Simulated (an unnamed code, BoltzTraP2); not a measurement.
# Band extrema and thermoelectric coefficients of CsPbCl3

Wanted: the gap, valleys, effective masses and constant-relaxation-time transport of CsPbCl3.

Calculated with the unnamed code; DFT PBEsol, scalar-relativistic, plane waves, PAW.

This is a report of a sequence of runs, with most program output left out.

### Step 1. Set-up

The structure is cubic, space group Pm-3m (No. 221). Conventional cell: a = 5.605 Å, b = 5.605 Å, c = 5.605 Å, α = 90.00°, β = 90.00°, γ = 90.00°. Nearest to Cs lie 12 Cl at 3.96 Å. Pb has 6 Cl at 2.80 Å nearest. Cl has 2 Pb at 2.80 Å and 4 Cs at 3.96 Å nearest. Farther neighbours and most contacts between anions are not listed.

### Step 2. A first look on a coarse mesh

A coarse mesh with broad smearing shows cheaply whether there is a gap and how far the cell is from rest. The later settings follow from it.

Input file input.yaml:

```yaml
crystal:
  lattice:
    - [5.605, 0.0, 0.0]
    - [0.0, 5.605, 0.0]
    - [0.0, 0.0, 5.605]
  atoms:
    - { symbol: Cs, position: [0.0, 0.0, 0.0] }
    - { symbol: Pb, position: [0.5, 0.5, 0.5] }
    - { symbol: Cl, position: [0.5, 0.5, 0.0] }
    - { symbol: Cl, position: [0.0, 0.5, 0.5] }
    - { symbol: Cl, position: [0.5, 0.0, 0.5] }
kpoints:
  mp_grid: { grid: [4, 4, 4] }
hamiltonian:
  xc: pbesol
scf:
  occupations: { method: gaussian, width: 0.05 }
output:
  forces: true
  stress: true
  eigenvalues: true
```

Command:

```console
$ dft run input.yaml --threads 4 --pin off --max-ram 9216MiB --backend cpu --events-out ev --progress --plain --runs-dir out
```

Wall time 1.6 s (4 threads of Arm Neoverse V2, shared host); peak memory 0.48 GiB.

Numbers from this step:

```
free energy                         : -20530.5998 eV
pressure                            : 0.2781 GPa
energy per atom                     : -4106.1200 eV
volume per atom                     : 35.22 Å³
VBM k                               : -0.5, -0.5, -0.5
CBM k                               : -0.5, -0.5, -0.5
gap on the ground-state mesh        : 1.795 eV
direct gap on the ground-state mesh : 1.795 eV
```

The cell starts near rest (0.3 GPa), and the mesh shows a gap of 1.79 eV.

### Step 3. Run at the given cell

The cell keeps its given size, so that the results do not carry the functional's error in volume. Symmetry or small forces leave the ions in place.

input.yaml, the sections that differ from step 2:

```yaml
kpoints:
  mp_grid: { grid: [6, 6, 6] }
scf:
  occupations: { method: gaussian, width: 0.02 }
output:
  forces: true
  stress: true
  eigenvalues: true
  populations: true
  write_density: true
  write_potential: true
  elf: true
  volumetric_format: npy
# crystal, hamiltonian: as in step 2
```

It took 1.9 s on 4 threads; peak memory 0.52 GiB.

Numbers from this step:

| Item | Value |
| --- | --- |
| free energy | -20530.6233 eV |
| pressure | 0.1872 GPa |
| energy per atom | -4106.1247 eV |
| gap on the ground-state mesh | 1.800 eV |
| direct gap on the ground-state mesh | 1.800 eV |

Valence density in the ac plane at fractional y = 0.500, with atoms of Pb and Cl within 0.2 Å of it. It is the smooth field of the valence electrons, not physical close to the nuclei.

Ten steps, logarithmic in the rise over the least value, from '0' (0.0 e/Å³) to '9' (8.5 e/Å³), each cell a mean:
```
0000246656531000
0000135665421000
0000123444210000
1100012332110011
3221112333211123
5532134665321245
6653246887532456
4653357998633465
5653247998633466
6542235776422356
4321123454311234
2110012232110112
0000012333210000
0000124555320000
0000135666521000
0000246546531000
```
Columns run along a (5.6 Å), rows up along c (5.6 Å). Atoms in or near the plane, at fractional coordinates: Pb at (0.50, 0.50), Cl at (0.50, 0.00), Cl at (0.00, 0.50).

Electrostatic potential energy in the ac plane at fractional y = 0.500, with atoms of Pb and Cl within 0.2 Å of it. With pseudopotentials it is smooth inside the atoms' cores, unlike the true potential.

Ten even steps from '0' (-46 eV) to '9' (9 eV), each cell a mean:
```
9999984001699999
9999997435899999
9999999888999999
9999999989999999
9999998778899999
5799985223789986
0279862221389851
0058851342278830
0168851232279840
3589973112589974
8999987556899998
9999999888999999
9999999889999999
9999998657999999
9999995102799999
9999983000599999
```
Columns run along a (5.6 Å; values clipped at the 3rd and 97th percentile), rows up along c (5.6 Å). Atoms in or near the plane, at fractional coordinates: Pb at (0.50, 0.50), Cl at (0.50, 0.00), Cl at (0.00, 0.50).

ELF in the ac plane at fractional y = 0.500, with atoms of Pb and Cl within 0.2 Å of it. It is the smooth field of the valence electrons, not physical close to the nuclei.

Ten even steps from '0' (0.00) to '9' (0.88), each cell a mean:
```
0003799768985100
0001589999973000
2100157887631001
6520012333200135
9852012332210378
9984134444422699
8995244112423798
4896243001433896
6896243001433897
9985134334422799
9973123444311589
7631011222100157
3200135665420013
0000378999852000
0002699889985100
0003799648996200
```
Columns run along a (5.6 Å), rows up along c (5.6 Å). Atoms in or near the plane, at fractional coordinates: Pb at (0.50, 0.50), Cl at (0.50, 0.00), Cl at (0.00, 0.50).

### Step 4. Band mesh and path

A mesh of 10×10×10 points at fixed density shows where the extrema lie and feeds the interpolation.

input.yaml, the sections that differ from step 3:

```yaml
kpoints:
  mp_grid: { grid: [6, 6, 6] }
  band_path:
    path:
      - [[0.0, 0.0, 0.0], [0.0, 0.5, 0.0], [0.5, 0.5, 0.0], [0.0, 0.0, 0.0], [0.5, 0.5, 0.5], [0.0, 0.5, 0.0]]
      - [[0.5, 0.5, 0.5], [0.5, 0.5, 0.0]]
    npoints: 8
scf:
  occupations: { method: gaussian, width: 0.01 }
  n_extra_bands: 11
output:
  eigenvalues: true
  boltztrap: { nscf_kmesh: [10, 10, 10] }
checkpoint:
  read: start.run
  write: ck
  compress: false
  write_wavefunctions: false
  write_every: 100000
# crystal, hamiltonian: as in step 3
```

Elapsed: 5.6 s, on 4 threads; peak memory 0.5 GiB.

This step gave:

```
free energy : -20530.6234 eV
```

The electronic bands at the labelled points (eV, zero at the Fermi level of the run; v1 is the highest filled band, c1 the lowest empty one):

```csv
point,v4,v3,v2,v1,c1,c2,c3,c4
Γ,-3.54,-3.43,-3.43,-3.43,2.30,3.30,3.30,4.19
halfway,-3.60,-3.49,-3.49,-3.34,2.82,3.63,3.71,3.85
X,-3.65,-3.55,-3.55,-2.60,2.02,3.68,4.23,4.33
halfway,-3.64,-3.56,-3.30,-2.36,1.75,3.08,4.11,4.16
M,-3.73,-3.67,-3.12,-1.72,1.50,1.50,3.92,4.40
halfway,-3.56,-3.53,-3.33,-3.17,3.07,3.25,3.62,4.07
Γ,-3.54,-3.43,-3.43,-3.43,2.30,3.30,3.30,4.19
halfway,-3.35,-3.35,-3.33,-3.03,2.91,2.91,2.98,3.87
R,-3.11,-3.11,-3.11,-0.90,0.90,0.90,0.90,4.07
halfway,-3.40,-3.36,-3.26,-2.17,1.47,2.67,2.82,4.20
X,-3.65,-3.55,-3.55,-2.60,2.02,3.68,4.23,4.33
jump to R,-3.11,-3.11,-3.11,-0.90,0.90,0.90,0.90,4.07
halfway,-3.34,-3.34,-3.11,-1.52,1.20,1.20,2.48,4.44
M,-3.73,-3.67,-3.12,-1.72,1.50,1.50,3.92,4.40
```

On this path the gap is direct, 1.80 eV, with the valence top at R and the conduction bottom at R.

### Step 5. Curvature at the band edges

The curvature is taken from levels at small steps around each extremum, in 13 directions and at two step lengths.

input.yaml, the sections that differ from step 4:

```yaml
kpoints:
  mp_grid: { grid: [6, 6, 6] }
output:
  eigenvalues: true
  eigenstates:
    kpoints:
      - [-0.5, -0.5, -0.5]
      - [-0.492863492, -0.5, -0.5]
      - [-0.5, -0.492863492, -0.5]
      - [-0.5, -0.5, -0.492863492]
      - [-0.494953727, -0.494953727, -0.5]
      - [-0.494953727, -0.505046273, -0.5]
      - [-0.494953727, -0.5, -0.494953727]
      - [-0.494953727, -0.5, -0.505046273]
      [... 98 more points cut here ...]
# crystal, hamiltonian, scf, checkpoint: as in step 4
```

Wall time 7.2 s (4 threads); peak memory 0.59 GiB; 26 s of CPU time.

This step gave:

| Item | Value |
| --- | --- |
| gap | 1.800 eV |
| least direct gap at the extrema | 1.800 eV |

Principal masses from central differences at 0.008 and 0.03 1/Å; none where several bands meet, where no mass tensor could be fitted or where the gap at the point is too small for a parabola. Band extrema:

| band | point | k1 | k2 | k3 | valleys in the zone | degeneracy | E - E_VBM (eV) | direct gap there (eV) | m1 (m_e) | m2 (m_e) | m3 (m_e) | DOS mass of one valley (m_e) | conductivity mass (m_e) | non-parabolicity (1/eV) |
| --- | --- | --- | --- | --- | --- | --- | --- | --- | --- | --- | --- | --- | --- | --- |
| conduction | R | -0.5 | -0.5 | -0.5 | 1 | 3 | 1.8 | 1.8 | - | - | - | - | - | - |
| valence | R | -0.5 | -0.5 | -0.5 | 1 | 1 | 0 | 1.8 | 0.17 | 0.17 | 0.17 | 0.17 | 0.17 | - |

Cartesian directions of the cell. Directional masses, by row:

```csv
band,point,branch from the edge,offset from the edge (eV),m along 100 (m_e),m along 010 (m_e),m along 001 (m_e),m along 110 (m_e),m along 101 (m_e),m along 011 (m_e),m along 111 (m_e)
conduction,R,1,0,0.82,0.82,0.82,0.819,0.819,0.819,0.31
conduction,R,2,0,0.82,0.82,0.82,0.236,0.236,0.236,0.31
conduction,R,3,0,0.103,0.103,0.103,0.149,0.149,0.149,0.175
valence,R,1,0,0.17,0.17,0.17,0.17,0.17,0.17,0.17
```

The band alignment (eV, zero at the valence-band maximum):

|  | energy (eV) |
| --- | --- |
| conduction R | 1.80 |
| conduction R | 1.80 |
| conduction R | 1.80 |
| valence R | 0.00 |

The refined gap is 1.800 eV, within a few meV of the value on the ground-state mesh. Spin–orbit coupling is left out, and with these heavy atoms it can move the edges and change the masses.

[end of part 1 of 2]

[Launcher and loader lines and one remark on files are left out of these logs.]

[Logs are printed without paths, hosts, clocks, repeated set-up lines and the standing remarks that a program may print on its own settings, such as how far it seeks lower states.]

[Hosts, paths, dates, database ids (printed as entryN), source tags and the programs' standing remarks are cut or masked in the printed files.]
